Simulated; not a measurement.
## Sr2CuO3: which magnetic order is lowest

Aim: find out whether Sr2CuO3 carries moments, and which collinear order costs least.

Method: PBE with U = 6 eV on Cu d; plane-wave spin-polarised DFT, collinear, default PAW files, self-consistent single point.

## (1) The starting structure

It takes space group Immm (No. 71, orthorhombic). The conventional cell has a = 3.485 Å, b = 3.912 Å, c = 12.688 Å, α = 90.00°, β = 90.00°, γ = 90.00°. Nearest to Sr lie 7 O at 2.52 to 2.62 Å. Nearest to Cu lie 4 O at 1.95 to 1.96 Å. O has 1 Cu at 1.95 Å and 5 Sr at 2.52 to 2.62 Å nearest. Nearest to O lie 2 Cu at 1.96 Å and 4 Sr at 2.56 Å. Farther neighbours and most contacts between anions are not listed.

## (2) Order 1, typed as ferro +

The density is converged from the given moments; the state reached depends on that start.

All moments start parallel, the simplest order.

Contents of input.yaml:

```yaml
crystal:
  lattice:
    - [-1.7425, 1.956, 6.344]
    - [1.7425, -1.956, 6.344]
    - [1.7425, 1.956, -6.344]
  atoms:
    - { symbol: Sr, position: [0.1476, 0.6476, 0.5] }
    - { symbol: Sr, position: [0.8524, 0.3524, 0.5] }
    - { symbol: Cu, position: [0.5, 0.0, 0.5], spin: 1.0 }
    - { symbol: O, position: [0.346, 0.846, 0.5] }
    - { symbol: O, position: [0.654, 0.154, 0.5] }
    - { symbol: O, position: [0.0, 0.0, 0.0] }
magnetization:
  spin_polarized: true
kpoints:
  mp_grid: { grid: [10, 10, 10] }
hamiltonian:
  xc: pbe
  hubbard: { sites: [{ species: Cu, l: d, u_eff: 6.0 }] }
scf:
  occupations: { method: fermi_dirac, width: 0.1 }
checkpoint:
  write: ground.run
  compress: false
  write_wavefunctions: false
  write_every: 100000
```

Run with:

```bash
$ dft run input.yaml --threads 4 --pin off --max-ram 8192MiB --backend cpu --events-out ev --progress --plain --runs-dir out
```

Numbers of over 12 decimals in the logs are rounded to 6 here.

The log of the run:

```text
basis.fft_grid_basis auto: the FFT boxes are laid along the combinations [[1, 0, 1], [0, 1, 1], [0, 0, 1]] of the cell's own vectors, 3.912, 3.485 and 6.864 Å long. The dense box has 27×24×48 points. Along the cell's own vectors, as sized, it would have 48×48×48, 3.56 times as many. Of the 8 symmetry operations that the crystal satisfies within crystal.symmetry.tolerance (time reversal apart; of a slab, those that ke [...]
Sr: projections on atomic orbitals take those of the free atom [Ar 3d10] 4s2 4p6 5s2, of charge +0.00 (hamiltonian.pseudopotentials.projection_atoms); the dataset's partial waves leave at most 2.8e-6 of an orbital's norm unspanned inside its sphere
Cu: projections on atomic orbitals take those of the free atom [Ne] 3s2 3p6 3d10 4s1, of charge +0.00 (hamiltonian.pseudopotentials.projection_atoms); the dataset's partial waves leave at most 2.0e-6 of an orbital's norm unspanned inside its sphere
O: projections on atomic orbitals take those of the free atom [He] 2s2 2p4, of charge +0.00 (hamiltonian.pseudopotentials.projection_atoms); the dataset's partial waves leave at most 1.9e-8 of an orbital's norm unspanned inside its sphere
Engine: dft, aarch64-unknown-linux-gnu
Pseudopotentials: kind: paw
Pseudopotential: Sr, paw, valence charge 10, recommended cutoff 420 eV (normal), Sr.paw
Pseudopotential: Cu, paw, valence charge 19, recommended cutoff 420 eV (normal), Cu.paw
Pseudopotential: O, paw, valence charge 6, recommended cutoff 420 eV (normal), O.paw
Functional definition: PBE
  parameter kappa = 0.804
  parameter beta = 0.066725
  exchange = pbe_x(kappa = kappa, mu = beta*pi^2/3)
  correlation = pbe_c(beta = beta)
Crystal: 6 atoms, lattice volume = 86.490 Å³
Basis set: ecut = 420 eV, 1699 PW (Γ), FFT grids on a1+a3, a2+a3, a3
Bands: 35, of which v1, the nominal top of the filled ones, is band 29 counted from 1 (28 counted from 0)
Symmetry: 8 space group operations
Space group: Immm (ITA 71), of the structure as read, at distance tolerance 4.4e-5 Å
Magnetic group: BNS 71.533 (UNI 631), of the structure as read, at distance tolerance 4.4e-5 Å
k-points: 171 of 1000
Non-local potential: Sr, projectors of the file, l = 0: 3, l = 1: 2, l = 2: 2
Non-local potential: Cu, projectors of the file, l = 0: 3, l = 1: 2, l = 2: 3, l = 3: 1
Non-local potential: O, projectors of the file, l = 0: 2, l = 1: 2, l = 2: 1
PAW form: soft (Blöchl's): semilocal exchange-correlation on the pseudo side does not see the compensation charge
PAW one-centre angular grid: Sr, 110 points (default); XC on 64 Gauss nodes
PAW one-centre angular grid: Cu, 590 points (default); XC on 64 Gauss nodes
PAW one-centre angular grid: O, 110 points (default); XC on 64 Gauss nodes
Initial density: superposition of atomic densities (chi_scale 0.1, normalization cell, long waves kept (reshape's long-wave potential 0.07 eV rms))
Starting moments: Σ|m| = 1 μB on 1 of 6 sites
Initial wavefunctions: pseudopotential atomic-orbital guess
Functional: x = pbe(κ = 0.804, μ = 0.219515), c = pbe(β = 0.066725)
SCF iter   1: F=—  HF=-15421.363296 eV  |F-HF|=—  |Δ(HF+E_count)|=         —  Δρ=7.30e-2 (↑7.30e-2 ↓4.04e-2)  dr2=8.96e0  dr2_m=9.65e-1  M=0.308 μB ∫|m|=0.405 μB  β_m=0.30  ethr=3.10e-3  ⟨swp⟩=8.5  Hψ=62206  notcnv=0
preconditioner: auto → Kerker (q_TF=auto, 2.545 Å⁻¹)  [metal: Δε(μ)=0.013 eV  Ē_g=12.904 eV  σ=0.100 eV  W_gap=0.03  n_scr=24 (ndim 8)  ℏωp=26.8 eV  f_vac=0.000  D(μ)=0.95/eV (n_scr^D=2)]
spin=Collinear: Kerker preconditioning applied to the charge; magnetization (m = ρ↑ − ρ↓) channel mixes plain (no charge-response kernel on spin).
SCF iter   2: F=—  HF=-15420.496236 eV  |F-HF|=—  |Δ(HF+E_count)|=   8.67e-1  Δρ=3.97e-2 (↑3.97e-2 ↓3.17e-2)  dr2=3.33e0  dr2_m=5.87e-1  M=0.302 μB ∫|m|=0.362 μB  β_m=0.30  ethr=3.10e-3  ⟨swp⟩=2.9  Hψ=22575  notcnv=0  defer=114
SCF iter   3: F=—  HF=-15420.036699 eV  |F-HF|=—  |Δ(HF+E_count)|=   4.60e-1  Δρ=2.78e-2 (↑2.78e-2 ↓1.69e-2)  dr2=1.59e0  dr2_m=2.68e-1  M=0.335 μB ∫|m|=0.387 μB  β_m=0.30  ethr=3.10e-3  ⟨swp⟩=3.3  Hψ=19499  notcnv=0  defer=114
SCF iter   4: F=—  HF=-15419.769407 eV  |F-HF|=—  |Δ(HF+E_count)|=   2.67e-1  Δρ=1.85e-2 (↑1.52e-2 ↓1.85e-2)  dr2=5.19e-1  dr2_m=1.71e-1  M=0.318 μB ∫|m|=0.359 μB  β_m=0.30  ethr=2.79e-3  ⟨swp⟩=3.0  Hψ=16853  notcnv=0  defer=340
SCF iter   5: F=—  HF=-15419.648531 eV  |F-HF|=—  |Δ(HF+E_count)|=   1.21e-1  Δρ=1.86e-2 (↑9.36e-3 ↓1.86e-2)  dr2=1.32e-1  dr2_m=1.27e-1  M=0.277 μB ∫|m|=0.315 μB  β_m=0.30  ethr=9.11e-4  ⟨swp⟩=3.3  Hψ=23304  notcnv=0  defer=428
SCF iter   6: F=—  HF=-15419.679986 eV  |F-HF|=—  |Δ(HF+E_count)|=   3.15e-2  Δρ=1.11e-2 (↑8.28e-3 ↓1.11e-2)  dr2=3.08e-2  dr2_m=7.23e-2  M=0.266 μB ∫|m|=0.302 μB  β_m=0.30  ethr=2.31e-4  ⟨swp⟩=2.1  Hψ=20043  notcnv=0  defer=434
SCF iter   7: F=—  HF=-15419.672535 eV  |F-HF|=—  |Δ(HF+E_count)|=   7.45e-3  Δρ=7.71e-3 (↑7.71e-3 ↓7.54e-3)  dr2=8.56e-3  dr2_m=4.44e-2  M=0.252 μB ∫|m|=0.285 μB  β_m=0.30  ethr=5.40e-5  ⟨swp⟩=2.5  Hψ=16217  notcnv=0  defer=434
SCF iter   8: F=—  HF=-15419.683370 eV  |F-HF|=—  |Δ(HF+E_count)|=   1.08e-2  Δρ=6.95e-3 (↑6.95e-3 ↓4.04e-3)  dr2=6.86e-3  dr2_m=2.35e-2  M=0.248 μB ∫|m|=0.279 μB  β_m=0.30  ethr=1.50e-5  ⟨swp⟩=2.0  Hψ=22100  notcnv=0  defer=434
Mixer restart at iter 8: flushing history
spin-set hold released at iteration 8 (site moments contracting): the magnetisation degrees of freedom join the quasi-Newton model from the next iteration; the mixer history was flushed
SCF iter   9: F=—  HF=-15419.685214 eV  |F-HF|=—  |Δ(HF+E_count)|=   1.84e-3  Δρ=5.31e-3 (↑5.31e-3 ↓3.57e-3)  dr2=2.99e-3  dr2_m=1.54e-2  M=0.236 μB ∫|m|=0.266 μB  β_m=0.61  ethr=1.20e-5  ⟨swp⟩=1.0  Hψ=12937  notcnv=0  defer=449
[...]
SCF iter  17: F=—  HF=-15419.701705 eV  |F-HF|=—  |Δ(HF+E_count)|=   5.26e-6  Δρ=5.47e-5 (↑5.47e-5 ↓5.02e-5)  dr2=1.40e-5  dr2_m=2.99e-8  M=-0.000 μB ∫|m|=0.000 μB  β_m=0.91  ethr=3.78e-8  ⟨swp⟩=2.0  Hψ=15227  notcnv=0  defer=443
SCF iter  18: F=—  HF=-15419.701684 eV  |F-HF|=—  |Δ(HF+E_count)|=   2.16e-5  Δρ=1.68e-4 (↑1.11e-4 ↓1.68e-4)  dr2=7.68e-6  dr2_m=1.42e-5  M=0.004 μB ∫|m|=0.005 μB  β_m=0.71  ethr=2.46e-8  ⟨swp⟩=2.2  Hψ=18767  notcnv=0  defer=443  recentre
SCF iter  19: F=—  HF=-15419.701702 eV  |F-HF|=—  |Δ(HF+E_count)|=   1.85e-5  Δρ=4.25e-5 (↑1.79e-5 ↓4.25e-5)  dr2=6.97e-7  dr2_m=5.76e-7  M=-0.001 μB ∫|m|=0.001 μB  β_m=0.86  ethr=1.35e-8  ⟨swp⟩=2.1  Hψ=20457  notcnv=0  defer=443
iter 20 did not close the SCF: its close was put off for a magnetic moment that had not settled (scf_convergence_deferred on its scf_iter line)
SCF iter  20: F=-15419.701703 eV  HF=-15419.701703 eV  |F-HF|=1.10e-7  |Δ(HF+E_count)|=   1.10e-6  Δρ=6.67e-6 (↑6.67e-6 ↓2.60e-6)  dr2=9.31e-8  dr2_m=7.58e-9  M=-0.000 μB ∫|m|=0.000 μB  β_m=0.86  ethr=1.75e-10  ⟨swp⟩=1.4  Hψ=33330  notcnv=0
iter 21 did not close the SCF: its close was put off for a magnetic moment that had not settled (scf_convergence_deferred on its scf_iter line)
SCF iter  21: F=-15419.701703 eV  HF=-15419.701703 eV  |F-HF|=3.00e-9  |Δ(HF+E_count)|=   2.98e-9  Δρ=1.77e-6 (↑1.77e-6 ↓1.34e-6)  dr2=6.99e-9  dr2_m=1.95e-10  M=0.000 μB ∫|m|=0.000 μB  β_m=0.89  ethr=1.63e-10  ⟨swp⟩=1.0  Hψ=31661  notcnv=0
iter 22 did not close the SCF: its close was put off for a magnetic moment that had not settled (scf_convergence_deferred on its scf_iter line)
SCF iter  22: F=-15419.701703 eV  HF=-15419.701703 eV  |F-HF|=1.13e-9  |Δ(HF+E_count)|=  1.27e-10  Δρ=9.19e-7 (↑5.92e-7 ↓9.19e-7)  dr2=1.80e-9  dr2_m=5.96e-11  M=0.000 μB ∫|m|=0.000 μB  β_m=0.82  ethr=1.23e-11  ⟨swp⟩=1.0  Hψ=32556  notcnv=0
SCF iter  23: F=-15419.701703 eV  HF=-15419.701703 eV  |F-HF|=5.82e-11  |Δ(HF+E_count)|=  6.37e-11  Δρ=1.91e-7 (↑1.91e-7 ↓1.62e-7)  dr2=7.20e-11  dr2_m=1.04e-11  M=-0.000 μB ∫|m|=0.000 μB  ethr=3.15e-12  ⟨swp⟩=1.0  Hψ=30732  notcnv=0
SCF 1 converged in 23 iterations: F = -15419.701703 eV  dr2 = 7.20e-11
  greatest PAW one-centre occupation: 1.000 electrons in one spin orbital (limit 2), on the Cu atom at site 2 (counted from 0), in its partial waves of l = 0
WARN: the starting moments were not kept: the SCF closed with an absolute magnetisation of 2.6e-6 μB, where they sum to 1 μB in size (1 site). That is at most 0.1 of that sum. Measured as dr2_m measures the in/out step, that magnetisation stands 4.1e-12 eV from none, at or under the dr2_threshold of 1.0e-7 eV: it is no larger than a step whose dr2_m would equal this threshold. The system may hold no moment; this SCF  [...]
SCF converged after 23 iterations
Magnetization: -0.0000 μB (28.5000 up, 28.5000 down)
Absolute magnetization: 0.0000 μB (∫|ρ↑−ρ↓|, with the PAW one-centre terms)
Spin contamination: 0.0000 ħ² per cell (⟨S²⟩ above its minimum at these occupations)
Per-site moments (μB) at R_I (Å): [(-2.441318987771826e-9, 1.038386), (-2.4413189129361817e-9, 1.038386), (-7.915449268550544e-7, 0.8060052), (-2.504581118726485e-7, 0.806005), (-2.504581117716858e-7, 0.8060052), (-5.059011779744802e-7, 0.80685)]
Free energy (F): -15419.701703 eV
Harris-Foulkes:  -15419.701703 eV  (|F-HF|=5.82e-11)
Internal energy: -15419.683751 eV  (E = F + TS)
E sigma→0 (E₀):  -15419.692727 eV
Entropy (-TS):   -0.017952 eV (-2.992 meV/atom)
Fermi energy:    10.095725 eV
--- Per-component energies (eV) ---
  E_band       = -579.596775
  E_kinetic    = 1320.280560
  E_local      = -8089.543640  (includes V_loc(G=0)·N_el)
  E_nonlocal   = 942.935820
  E_hartree    = 3321.607151
  E_xc         = -661.178671
  E_vxc        = -726.929634  (∫ρ·V_xc dr)
  E_hubbard    = 1.122447  (on-site DFT+U / exact-exchange correction)
  E_vhub       = -26.425672  (the Hubbard potential's part of the band-sum identity)
  E_paw        = -7527.795300  (= ΣΔE_a)
  E_vpaw       = -643.136220  (= ΣTr[D̂ρ^β])
  E_aug_tail   = 0.007641  (compensation charges beyond the density's cutoff)
  E_ewald      = -4727.119759
  E_smearing   = -0.017952  (= −TS)
  E_closure    = 0.000000  (closes the sum)
  Σ components = -15419.701703   (vs F -15419.701703, Δ=0.00e0)
Occupation matrices written to <dir>
```

Elapsed: 35 s, on 4 threads of Arm Neoverse V1, shared host; peak memory 1 GiB.

Reading the cycles: dr2 is the Hartree energy of the density residual (eV), the measure of convergence; HF is the Harris–Foulkes estimate of the energy, which meets the free energy F at convergence.

The site moment vanishes on all atoms.

The run ends non-magnetic by the rule used here (no moment over 0.15 μB; the largest is 0.000).

## (3) Order 2, typed as antiferro q=(0,1/2,0) +−

Wavevectors q are in fractions of the reciprocal vectors of the first cell as typed.

Opposed moments come next; the k mesh has the same density, so that energies compare.

The cell is doubled to 12 atoms to hold this order.

input.yaml, the sections that differ from step 2:

```yaml
crystal:
  lattice:
    - [-1.7425, 1.956, 6.344]
    - [3.485, -3.912, 12.688]
    - [1.7425, 1.956, -6.344]
  atoms:
    - { symbol: Sr, position: [0.1476, 0.3238, 0.5] }
    - { symbol: Sr, position: [0.1476, 0.8238, 0.5] }
    - { symbol: Sr, position: [0.8524, 0.1762, 0.5] }
    - { symbol: Sr, position: [0.8524, 0.6762, 0.5] }
    - { symbol: Cu, position: [0.5, 0.0, 0.5], spin: 1.0 }
    - { symbol: Cu, position: [0.5, 0.5, 0.5], spin: -1.0 }
    - { symbol: O, position: [0.346, 0.423, 0.5] }
    - { symbol: O, position: [0.346, 0.923, 0.5] }
    - { symbol: O, position: [0.654, 0.077, 0.5] }
    - { symbol: O, position: [0.654, 0.577, 0.5] }
    - { symbol: O, position: [0.0, 0.0, 0.0] }
    - { symbol: O, position: [0.0, 0.5, 0.0] }
kpoints:
  mp_grid: { grid: [10, 5, 10] }
# magnetization, hamiltonian, scf, checkpoint: as in step 2
```

The log of the run:

```text
[...]
Crystal: 12 atoms, lattice volume = 172.980 Å³
Basis set: ecut = 420 eV, 3405 PW (Γ), FFT grids on a1+a3, a2+2a3, a3
Bands: 70, of which v1, the nominal top of the filled ones, is band 57 counted from 1 (56 counted from 0)
Symmetry: 4 space group operations
[...]
k-points: 141 of 500
[...]
Starting moments: Σ|m| = 2 μB on 2 of 12 sites
Starting magnetic order: antiferromagnet; a translation exchanges its spin sublattices: spin-degenerate at every k-point
[...]
SCF iter   1: F=—  HF=-30842.731261 eV  |F-HF|=—  |Δ(HF+E_count)|=         —  Δρ=5.87e-2 (↑5.87e-2 ↓5.87e-2)  dr2=1.80e1  dr2_m=1.87e0  M=0.000 μB ∫|m|=0.807 μB  β_m=0.30  ethr=3.10e-3  ⟨swp⟩=9.5  Hψ=49296  notcnv=0  defer=141
[...]
SCF iter  23: F=-30839.403407 eV  HF=-30839.403407 eV  |F-HF|=4.91e-10  |Δ(HF+E_count)|=   4.06e-9  Δρ=3.13e-7 (↑3.13e-7 ↓3.13e-7)  dr2=6.54e-10  dr2_m=4.41e-11  M=0.000 μB ∫|m|=0.000 μB  ethr=3.03e-12  ⟨swp⟩=1.0  Hψ=27834  notcnv=0
SCF 1 converged in 23 iterations: F = -30839.403407 eV  dr2 = 6.54e-10
[...]
SCF converged after 23 iterations
Magnetization: 0.0000 μB (57.0000 up, 57.0000 down)
Absolute magnetization: 0.0000 μB (∫|ρ↑−ρ↓|, with the PAW one-centre terms)
[...]
Per-site moments (μB) at R_I (Å): [(4.4000412878852604e-9, 1.038386), (-4.4000412878852216e-9, 1.038386), (-4.400041328985609e-9, 1.038386), (4.400041328985483e-9, 1.03838592), (3.459573289036061e-6, 0.806005), (-3.459573289036061e-6, 0.806005), (-7.184468366389416e-7, 0.806005), (7.184468366389421e-7, 0.806005), (7.18446836686951e-7, 0.8060052), (-7.184468366869513e-7, 0.806005), (1.0288853603374688e-6, 0.80685), (-1.0288853603374688e-6, 0.80685)]
Free energy (F): -30839.403407 eV
[...]
Internal energy: -30839.367503 eV  (E = F + TS)
E sigma→0 (E₀):  -30839.385455 eV
Entropy (-TS):   -0.035904 eV (-2.992 meV/atom)
Fermi energy:    10.095712 eV
[...]
Occupation matrices written to <dir>
```

Run time: 67 s. Hardware: 4 threads; peak memory 2.4 GiB.

The site moment vanishes on all atoms.

The run ends non-magnetic by the rule used here (no moment over 0.15 μB; the largest is 0.000).

## (4) What came out

* lowest state found: non-magnetic
* starts that kept a moment: 0 of 2

None of the 2 starts keeps a moment, so these runs find no magnetism at this level; orders in larger cells may still exist. The runs' energies spread over under 0.001 meV an atom.

Caveats: Only free energies at a smearing of 0.1 eV are compared; with states at the Fermi level the differences shift at zero width. Only 1 distinct end states were reached, which is no proof of the ground state: further patterns and wavevectors are not in the ranking. The cell is a database entry; whether it is the phase that this substance takes at low temperature was not checked, so the results belong to this structure alone. This state has no gap, for one spin at least. Whether the real crystal is a metal was not checked: correlation or a distortion that this level or cell lacks can open a gap in such compounds, and a U can create order in a metal.

[Logs and program files are shortened in this print: banners, set-up blocks, solver, clock and traceback lines can be left out without a mark of their own.]

[Logs are printed without paths, hosts, clocks, repeated set-up lines and the standing remarks that a program may print on its own settings, such as how far it seeks lower states.]

[Hosts, paths, dates, database ids (printed as entryN), source tags and the programs' standing remarks are cut or masked in the printed files.]

[Where a cell is said to come from a database of computed structures, the database is the Materials Project.]
